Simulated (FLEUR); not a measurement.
# FeClO: which magnetic order is lowest, part 2 of 3

A self-consistent run ends on one state, which hangs on the start. Several orders of FeClO are started in FLEUR and their energies compared.

FLEUR MaX-R8.1; PBE with U = 4.5 eV on Fe d; all-electron FLAPW, Dirac cores, scalar-relativistic bands.

So far, largest spin moment in the muffin-tin sphere (μB): step 2 (run 1 (ferro ++)) 4.19.

The database entry behind the starting cell differs from later determinations by our own check (an axis about 3.3 % short against later determinations), so it need not match the best structure at ambient conditions.

## (3) Start 2: antiferro +-

Reversing part of the moments tests the sign of the couplings between them.

Contents of inp.xml:

```
<?xml version="1.0" encoding="UTF-8" standalone="no"?>
<fleurInput fleurInputVersion="0.39">
   <comment>
      FeClO
   </comment>
   <calculationSetup>
      <cutoffs Kmax="4.4" Gmax="13.2" GmaxXC="13.2" numbands="0"/>
      <scfLoop itmax="120" minDistance="0.0001" maxIterBroyd="15" imix="Anderson" alpha="0.05" precondParam="0.0" spinf="2.0" sdNocoIR="T"/>
      <coreElectrons ctail="T" frcor="F" kcrel="0" coretail_lmax="0"/>
      <xcFunctional name="pbe" relativisticCorrections="F"/>
      <magnetism jspins="2"/>
      <soc l_soc="F" theta="0.0" phi="0.0" spav="F"/>
      <expertModes spex="0" secvar="F"/>
      <geometryOptimization l_f="F" forcealpha="1.0" forcemix="BFGS" epsdisp="0.00001" epsforce="0.00001"/>
      <ldaU l_linMix="F" mixParam="0.05" spinf="1.0"/>
   </calculationSetup>
   <cell>
      <bzIntegration valenceElectrons="58.0" mode="hist" fermiSmearingEnergy="0.00183747">
         <kPointListSelection listName="default-1"/>
         <xi:include xmlns:xi="http://www.w3.org/2001/XInclude" href="kpts.xml"> </xi:include>
      </bzIntegration>
      <xi:include xmlns:xi="http://www.w3.org/2001/XInclude" href="sym.xml"> </xi:include>
      <bulkLattice scale="1.0">
         <bravaisMatrix>
            <row-1>    6.2360962111799996     0.0000000000000000     0.0000000000000000</row-1>
            <row-2>    0.0000000000000000     7.0864729672499998     0.0000000000000000</row-2>
            <row-3>    0.0000000000000000     0.0000000000000000    14.4564048531899996</row-3>
         </bravaisMatrix>
      </bulkLattice>
   </cell>
   <atomSpecies>
      <species name="Iron (Fe) 4.001" element="Fe" atomicNumber="26">
         <mtSphere radius="2.21" gridPoints="731" logIncrement="0.017"/>
         <atomicCutoffs lmax="8" lnonsphr="6"/>
         <electronConfig flipSpins="F">
            <coreConfig>(1s1/2) (2s1/2) (2p1/2) (2p3/2)</coreConfig>
            <valenceConfig>(3s1/2) (3p1/2) (3p3/2) (4s1/2) (3d3/2) (3d5/2)</valenceConfig>
            <stateOccupation state="(3d3/2)" spinUp="2.0" spinDown="0.4"/>
            <stateOccupation state="(3d5/2)" spinUp="3.0" spinDown="0.6"/>
         </electronConfig>
         <energyParameters s="4" p="4" d="3" f="4"/>
         <ldaU l="2" U="4.5" J="0.0" l_amf="F"/>
         <lo type="SCLO" l="0" n="3" eDeriv="0"/>
         <lo type="SCLO" l="1" n="3" eDeriv="0"/>
      </species>
      <species name="Iron (Fe) -4.001" element="Fe" atomicNumber="26">
         <mtSphere radius="2.21" gridPoints="731" logIncrement="0.017"/>
         <atomicCutoffs lmax="8" lnonsphr="6"/>
         <electronConfig flipSpins="F">
            <coreConfig>(1s1/2) (2s1/2) (2p1/2) (2p3/2)</coreConfig>
            <valenceConfig>(3s1/2) (3p1/2) (3p3/2) (4s1/2) (3d3/2) (3d5/2)</valenceConfig>
            <stateOccupation state="(3d3/2)" spinUp="0.4" spinDown="2.0"/>
            <stateOccupation state="(3d5/2)" spinUp="0.6" spinDown="3.0"/>
         </electronConfig>
         <energyParameters s="4" p="4" d="3" f="4"/>
         <ldaU l="2" U="4.5" J="0.0" l_amf="F"/>
         <lo type="SCLO" l="0" n="3" eDeriv="0"/>
         <lo type="SCLO" l="1" n="3" eDeriv="0"/>
      </species>
      <species name="Chlorine (Cl)" element="Cl" atomicNumber="17">
         <mtSphere radius="2.01" gridPoints="665" logIncrement="0.017"/>
         <atomicCutoffs lmax="8" lnonsphr="6"/>
         <electronConfig flipSpins="F">
            <coreConfig>(1s1/2) (2s1/2) (2p1/2) (2p3/2)</coreConfig>
            <valenceConfig>(3s1/2) (3p1/2) (3p3/2)</valenceConfig>
            <stateOccupation state="(3p1/2)" spinUp="0.833333" spinDown="0.833333"/>
            <stateOccupation state="(3p3/2)" spinUp="1.666667" spinDown="1.666667"/>
         </electronConfig>
         <energyParameters s="3" p="3" d="3" f="4"/>
      </species>
      <species name="Oxygen (O)" element="O" atomicNumber="8">
         <mtSphere radius="1.25" gridPoints="415" logIncrement="0.025"/>
         <atomicCutoffs lmax="6" lnonsphr="4"/>
         <electronConfig flipSpins="F">
            <coreConfig>(1s1/2)</coreConfig>
            <valenceConfig>(2s1/2) (2p1/2) (2p3/2)</valenceConfig>
            <stateOccupation state="(2p1/2)" spinUp="0.666667" spinDown="0.666667"/>
            <stateOccupation state="(2p3/2)" spinUp="1.333333" spinDown="1.333333"/>
         </electronConfig>
         <energyParameters s="2" p="2" d="3" f="4"/>
      </species>
   </atomSpecies>
   <atomGroups>
      <atomGroup species="Iron (Fe) 4.001">
         <relPos label="                   1">.0000000000 1.000/2.000 .0970000000</relPos>
         <force calculate="T" relaxXYZ="TTT"/>
      </atomGroup>
      <atomGroup species="Iron (Fe) -4.001">
         <relPos label="                   2">1.000/2.000 .0000000000 -.0970000000</relPos>
         <force calculate="T" relaxXYZ="TTT"/>
      </atomGroup>
      <atomGroup species="Chlorine (Cl)">
         <relPos label="                   3">1.000/2.000 1.000/2.000 .3050000000</relPos>
         <force calculate="T" relaxXYZ="TTT"/>
      </atomGroup>
      <atomGroup species="Chlorine (Cl)">
         <relPos label="                   4">.0000000000 .0000000000 -.3050000000</relPos>
         <force calculate="T" relaxXYZ="TTT"/>
      </atomGroup>
      <atomGroup species="Oxygen (O)">
         <relPos label="                   5">1.000/2.000 1.000/2.000 -.0830000000</relPos>
         <force calculate="T" relaxXYZ="TTT"/>
      </atomGroup>
      <atomGroup species="Oxygen (O)">
         <relPos label="                   6">.0000000000 .0000000000 .0830000000</relPos>
         <force calculate="T" relaxXYZ="TTT"/>
      </atomGroup>
   </atomGroups>
   <output dos="F" band="F" slice="F">
      <bandDOS minEnergy="-.5*Htr" maxEnergy="0.5*Htr" sigma="0.015" storeEVData="T"/>
      <plotting iplot="0" polar="F">
         <plot TwoD="T" vec1="  1.0  0.0  0.0" vec2="  0.0  1.0  0.0" vec3="  0.0  0.0  1.0" zero="  0.0  0.0  0.0" file="plot"/>
      </plotting>
      <moessbauerParams electricFieldGradient="F" isomerShift="F" coreHyperfine="F" valenceHyperfine="F"/>
   </output>
</fleurInput>
```

Contents of crystal.txt:

```
FeClO
&input film=F cartesian=F /
3.30000000000  0.00000000000  0.00000000000
0.00000000000  3.75000000000  0.00000000000
0.00000000000  0.00000000000  7.65000000000
1.8897261246
1.0 1.0 1.0

6
26 0.00000000000  0.50000000000  0.09700000000 : 4.001
26 0.50000000000  0.00000000000  0.90300000000 : -4.001
17 0.50000000000  0.50000000000  0.30500000000
17 0.00000000000  0.00000000000  0.69500000000
8 0.50000000000  0.50000000000  0.91700000000
8 0.00000000000  0.00000000000  0.08300000000

&kpt div1=8 div2=6 div3=4 gamma=T /
```

The run is started by

```bash
OMP_NUM_THREADS=1 inpgen -f crystal.txt > inpgen.log  # inp.xml is then edited as shown
OMP_NUM_THREADS=1 mpirun -n 4 fleur_MPI > fleur.log
```

Output:

```text
[banner, memory and clock lines left out]
Welcome to FLEUR        (www.flapw.de)
      MaX-Release 8.1          (www.max-centre.eu)

 ========== k-point set info ==========
 Selected k-point list: default-1
 k-point list type: mesh
 8 x 6 x 4
 Number of k points: 60

 ------------Calculation Setup---------------------------
 Number of PE/node        :            4
 Number of OMP-threads    :            1
 k-points in parallel     :            4
 pe's per k-point         :            1
 No of k-point loops      :           15
 Eigenvalue solver        :       lapack
 Number of basis functions:          984
 Approximate size of matrices (H+S) per k-point:         0.029 GB
 no density matrix found ... skipping LDA+U
 Reset of history
 Iteration:     1   Distance:      20.27476170 me/bohr^3
 Iteration:     2   Distance:      18.36582841 me/bohr^3
 Iteration:     3   Distance:      15.44475493 me/bohr^3
 Iteration:     4   Distance:       9.16240097 me/bohr^3
 Iteration:     5   Distance:      10.74469072 me/bohr^3
 Iteration:     6   Distance:       3.19752271 me/bohr^3
 Iteration:     7   Distance:       1.43313532 me/bohr^3
 Iteration:     8   Distance:       1.39045968 me/bohr^3
 Iteration:     9   Distance:       0.67845856 me/bohr^3
 Iteration:    10   Distance:       0.42603214 me/bohr^3
 Iteration:    11   Distance:       0.17657557 me/bohr^3
 Iteration:    12   Distance:       0.18099079 me/bohr^3
 Iteration:    13   Distance:       0.04506176 me/bohr^3
 Iteration:    14   Distance:       0.03959258 me/bohr^3
 Iteration:    15   Distance:       0.01695817 me/bohr^3
 Iteration:    16   Distance:       0.00761428 me/bohr^3
 Iteration:    17   Distance:       0.00739282 me/bohr^3
 Iteration:    18   Distance:       0.00582976 me/bohr^3
 Iteration:    19   Distance:       0.00306918 me/bohr^3
 Iteration:    20   Distance:       0.00110967 me/bohr^3
 Iteration:    21   Distance:       0.00056893 me/bohr^3
 Iteration:    22   Distance:       0.00057370 me/bohr^3
 Iteration:    23   Distance:       0.00018954 me/bohr^3
 Iteration:    24   Distance:       0.00010502 me/bohr^3
 Iteration:    25   Distance:       0.00005137 me/bohr^3

 ********************************************************************
 Run finished successfully
 Stop message:
   all done
 ********************************************************************

--- out.xml (last complete iteration) ---
<iteration numberForCurrentRun="   25" overallNumber="   25">
         [... left out ...]
         <bandgap value="1.1385076222" units="eV"/>
         <sumValenceSingleParticleEnergies value="-38.9120709985" units="Htr"/>
         <FermiEnergy value="0.1501844956" units="Htr"/>
         <valenceDensity>
            <mtCharges spin="1">
               <mtCharge atomType="1" total="9.2663758" s="1.1606622" p="3.1925762" d="4.8664695" f="0.0348752"/>
               <mtCharge atomType="2" total="5.0967542" s="1.1335808" p="3.1676155" d="0.7480681" f="0.0354759"/>
               <mtCharge atomType="3" total="2.6795242" s="0.7998974" p="1.8621651" d="0.0146421" f="0.0020974"/>
               <mtCharge atomType="4" total="2.4717318" s="0.7923272" p="1.6656784" d="0.0123113" f="0.0010924"/>
               <mtCharge atomType="5" total="1.9388400" s="0.6102138" p="1.3270840" d="0.0013296" f="0.0001881"/>
               <mtCharge atomType="6" total="1.9799677" s="0.6174341" p="1.3598026" d="0.0024120" f="0.0002673"/>
            </mtCharges>
            <mtCharges spin="2">
               <mtCharge atomType="1" total="5.0967435" s="1.1335788" p="3.1676137" d="0.7480611" f="0.0354760"/>
               <mtCharge atomType="2" total="9.2663734" s="1.1606615" p="3.1925750" d="4.8664692" f="0.0348750"/>
               <mtCharge atomType="3" total="2.4717288" s="0.7923269" p="1.6656758" d="0.0123112" f="0.0010924"/>
               <mtCharge atomType="4" total="2.6795279" s="0.7998975" p="1.8621687" d="0.0146419" f="0.0020974"/>
               <mtCharge atomType="5" total="1.9799825" s="0.6174345" p="1.3598169" d="0.0024120" f="0.0002673"/>
               <mtCharge atomType="6" total="1.9388515" s="0.6102144" p="1.3270950" d="0.0013295" f="0.0001881"/>
            </mtCharges>
            <spinDependentCharge spin="1" total="29.0000000" interstitial="5.5668063" mtSpheres="23.4331937"/>
            <spinDependentCharge spin="2" total="29.0000000" interstitial="5.5667923" mtSpheres="23.4332077"/>
            <totalCharge value="58.0000000000"/>
         </valenceDensity>
         [... left out ...]
         <magneticMomentsInMTSpheres units="muBohr">
            <globalMagMoment atomType="1" vec="0.00000   0.00000   4.16963"/>
            <localMagMoment atomType="1" vec="0.00000   0.00000   4.16963"/>
            <globalMagMoment atomType="2" vec="0.00000   0.00000  -4.16962"/>
            <localMagMoment atomType="2" vec="0.00000   0.00000  -4.16962"/>
            <globalMagMoment atomType="3" vec="0.00000   0.00000   0.20780"/>
            <localMagMoment atomType="3" vec="0.00000   0.00000   0.20780"/>
            <globalMagMoment atomType="4" vec="0.00000   0.00000  -0.20780"/>
            <localMagMoment atomType="4" vec="0.00000   0.00000  -0.20780"/>
            <globalMagMoment atomType="5" vec="0.00000   0.00000  -0.04114"/>
            <localMagMoment atomType="5" vec="0.00000   0.00000  -0.04114"/>
            <globalMagMoment atomType="6" vec="0.00000   0.00000   0.04112"/>
            <localMagMoment atomType="6" vec="0.00000   0.00000   0.04112"/>
         </magneticMomentsInMTSpheres>
         [... left out ...]
         <totalEnergy value="    -3618.9503660135" units="Htr">
            <sumOfEigenvalues value="    -2080.6612095867">
               <coreElectrons value="-2041.7491385882"/>
               <valenceElectrons value="-38.9120709985"/>
            </sumOfEigenvalues>
            <densityCoulombPotentialIntegral value="-5498.7317033699"/>
            <densityEffectivePotentialIntegral value="-5739.0503267704"/>
            <chargeDenXCDenIntegral value="-185.5034291598"/>
            <FockExchangeEnergyValence value="0.0000000000"/>
            <FockExchangeEnergyCore value="0.0000000000"/>
         [... left out ...]
            <dftUCorrection value="-0.8086314776"/>
            <tkbTimesEntropy value="0.0000000000"/>
            <freeEnergy value="-3618.9503660135"/>
            <extrapolationTo0K value="-3618.9503660135"/>
         </totalEnergy>
         [... left out ...]
         <ldaUDensityMatrixConvergence>
            <distance spin="1" distance="0.000002"/>
            <distance spin="2" distance="0.000003"/>
         </ldaUDensityMatrixConvergence>
         <densityConvergence units="me/bohr^3">
            <chargeDensity spin="1" distance="0.0000294724"/>
            <chargeDensity spin="2" distance="0.0000399605"/>
            <overallChargeDensity distance="0.0000513719"/>
            <spinDensity distance="0.0000478734"/>
         </densityConvergence>
      </iteration>
```

It took 4.8 min on 4 MPI ranks of AMD EPYC 9R45, shared host; peak memory 0.63 GiB.

Spin moment in the muffin-tin sphere by atom:

| atom | spin moment in the muffin-tin sphere (μB) |
| --- | --- |
| Fe1 | 4.17 |
| Fe2 | -4.17 |
| Cl3 | 0.21 |
| Cl4 | -0.21 |
| O5 | -0.04 |
| O6 | 0.04 |

This step gave:

```yaml
free_energy: -98476.6562 eV
program_s_band_gap_on_this_mesh_in_a_metal_only_a_level_spacing: 1.139 eV
magnetization: 0 μB
final_state: antiferromagnetic
```

It lies 4.99 meV a seeded atom under the first start, and its largest moment is 4.17 μB against 4.19 μB.

## (4) Start 3: antiferro q=(1/2,0,0) +-+-

Reversing part of the moments tests the sign of the couplings between them.

The cell is doubled to 12 atoms to hold this order. The mesh is halved along the doubled vector, so that both cells sample the same points. The k list default-1 (kpts.xml, not shown) is a Γ-centred 4×6×4 mesh.

inp.xml, as its differences from that of step 3:

```diff
@@ -17,3 +17,3 @@
    <cell>
-      <bzIntegration valenceElectrons="58.0" mode="hist" fermiSmearingEnergy="0.00183747">
+      <bzIntegration valenceElectrons="116.0" mode="hist" fermiSmearingEnergy="0.00183747">
          <kPointListSelection listName="default-1"/>
@@ -24,3 +24,3 @@
          <bravaisMatrix>
-            <row-1>    6.2360962111799996     0.0000000000000000     0.0000000000000000</row-1>
+            <row-1>   12.4721924223599991     0.0000000000000000     0.0000000000000000</row-1>
             <row-2>    0.0000000000000000     7.0864729672499998     0.0000000000000000</row-2>
@@ -84,3 +84,4 @@
       <atomGroup species="Iron (Fe) 4.001">
-         <relPos label="                   1">.0000000000 1.000/2.000 .0970000000</relPos>
+         <relPos label="                   1">-1.000/8.000 1.000/4.000 .0970000000</relPos>
+         <relPos label="                   3">1.000/8.000 -1.000/4.000 -.0970000000</relPos>
          <force calculate="T" relaxXYZ="TTT"/>
@@ -88,3 +89,4 @@
       <atomGroup species="Iron (Fe) -4.001">
-         <relPos label="                   2">1.000/2.000 .0000000000 -.0970000000</relPos>
+         <relPos label="                   2">3.000/8.000 1.000/4.000 .0970000000</relPos>
+         <relPos label="                   4">-3.000/8.000 -1.000/4.000 -.0970000000</relPos>
          <force calculate="T" relaxXYZ="TTT"/>
@@ -92,3 +94,4 @@
       <atomGroup species="Chlorine (Cl)">
-         <relPos label="                   3">1.000/2.000 1.000/2.000 .3050000000</relPos>
+         <relPos label="                   5">1.000/8.000 1.000/4.000 .3050000000</relPos>
+         <relPos label="                   7">-1.000/8.000 -1.000/4.000 -.3050000000</relPos>
          <force calculate="T" relaxXYZ="TTT"/>
@@ -96,3 +99,4 @@
       <atomGroup species="Chlorine (Cl)">
-         <relPos label="                   4">.0000000000 .0000000000 -.3050000000</relPos>
+         <relPos label="                   6">-3.000/8.000 1.000/4.000 .3050000000</relPos>
+         <relPos label="                   8">3.000/8.000 -1.000/4.000 -.3050000000</relPos>
          <force calculate="T" relaxXYZ="TTT"/>
@@ -100,3 +104,4 @@
       <atomGroup species="Oxygen (O)">
-         <relPos label="                   5">1.000/2.000 1.000/2.000 -.0830000000</relPos>
+         <relPos label="                   9">1.000/8.000 1.000/4.000 -.0830000000</relPos>
+         <relPos label="                  11">-1.000/8.000 -1.000/4.000 .0830000000</relPos>
          <force calculate="T" relaxXYZ="TTT"/>
@@ -104,3 +109,4 @@
       <atomGroup species="Oxygen (O)">
-         <relPos label="                   6">.0000000000 .0000000000 .0830000000</relPos>
+         <relPos label="                  10">-3.000/8.000 1.000/4.000 -.0830000000</relPos>
+         <relPos label="                  12">3.000/8.000 -1.000/4.000 .0830000000</relPos>
          <force calculate="T" relaxXYZ="TTT"/>
```

Contents of crystal.txt:

```
FeClO
&input film=F cartesian=F /
6.60000000000  0.00000000000  0.00000000000
0.00000000000  3.75000000000  0.00000000000
0.00000000000  0.00000000000  7.65000000000
1.8897261246
1.0 1.0 1.0

12
26 0.00000000000  0.50000000000  0.09700000000 : 4.001
26 0.50000000000  0.50000000000  0.09700000000 : -4.001
26 0.25000000000  0.00000000000  0.90300000000 : 4.001
26 0.75000000000  0.00000000000  0.90300000000 : -4.001
17 0.25000000000  0.50000000000  0.30500000000
17 0.75000000000  0.50000000000  0.30500000000
17 0.00000000000  0.00000000000  0.69500000000
17 0.50000000000  0.00000000000  0.69500000000
8 0.25000000000  0.50000000000  0.91700000000
8 0.75000000000  0.50000000000  0.91700000000
8 0.00000000000  0.00000000000  0.08300000000
8 0.50000000000  0.00000000000  0.08300000000

&kpt div1=4 div2=6 div3=4 gamma=T /
```

Output:

```text
[banner, memory and clock lines left out]
Welcome to FLEUR        (www.flapw.de)
      MaX-Release 8.1          (www.max-centre.eu)

 ========== k-point set info ==========
 Selected k-point list: default-1
 k-point list type: mesh
 4 x 6 x 4
 Number of k points: 40

 [... set-up left out ...]
 no density matrix found ... skipping LDA+U
 Reset of history
 Iteration:     1   Distance:      19.71612803 me/bohr^3
 Iteration:     2   Distance:      18.30574756 me/bohr^3
 Iteration:     3   Distance:      15.38114240 me/bohr^3
 Iteration:     4   Distance:       8.31966604 me/bohr^3
[...]
[... left out ...]
            <freeEnergy value="-7237.9056392693"/>
            <extrapolationTo0K value="-7237.9056392693"/>
         </totalEnergy>
         [... left out ...]
         <ldaUDensityMatrixConvergence>
            <distance spin="1" distance="0.000005"/>
            <distance spin="2" distance="0.000005"/>
         </ldaUDensityMatrixConvergence>
         <densityConvergence units="me/bohr^3">
            <chargeDensity spin="1" distance="0.0000534997"/>
            <chargeDensity spin="2" distance="0.0000534988"/>
            <overallChargeDensity distance="0.0000676518"/>
            <spinDensity distance="0.0000828969"/>
         </densityConvergence>
      </iteration>
```

Run time: 6.9 min. Hardware: 4 MPI ranks; peak memory 1.1 GiB.

Spin moment in the muffin-tin sphere by atom:

| atom | spin moment in the muffin-tin sphere (μB) |
| --- | --- |
| Fe1 | 4.15 |
| Fe2 | -4.15 |
| Fe3 | 4.15 |
| Fe4 | -4.15 |
| Cl5 | -0.01 |
| Cl6 | 0.01 |
| Cl7 | -0.01 |
| Cl8 | 0.01 |
| O9 | 0.17 |
| O10 | -0.17 |
| O11 | 0.17 |
| O12 | -0.17 |

Read from the output:

| Item | Value |
| --- | --- |
| free energy | -196953.4460 eV |
| program's band gap on this mesh (in a metal only a level spacing) | 1.099 eV |
| magnetization | 0 μB |
| final state | antiferromagnetic |

It lies 38.4 meV a seeded atom under the first start, and its largest moment is 4.15 μB against 4.19 μB.

(Part 2 of 3 ends here.)

[Logs and program files are shortened in this print: banners, set-up blocks, solver, clock and traceback lines can be left out without a mark of their own.]

[Logs are printed without paths, hosts, clocks, repeated set-up lines and the standing remarks that a program may print on its own settings, such as how far it seeks lower states.]

[Hosts, paths, dates, database ids (printed as entryN), source tags and the programs' standing remarks are cut or masked in the printed files.]

[Where a cell is said to come from a database of computed structures, the database is the Materials Project.]
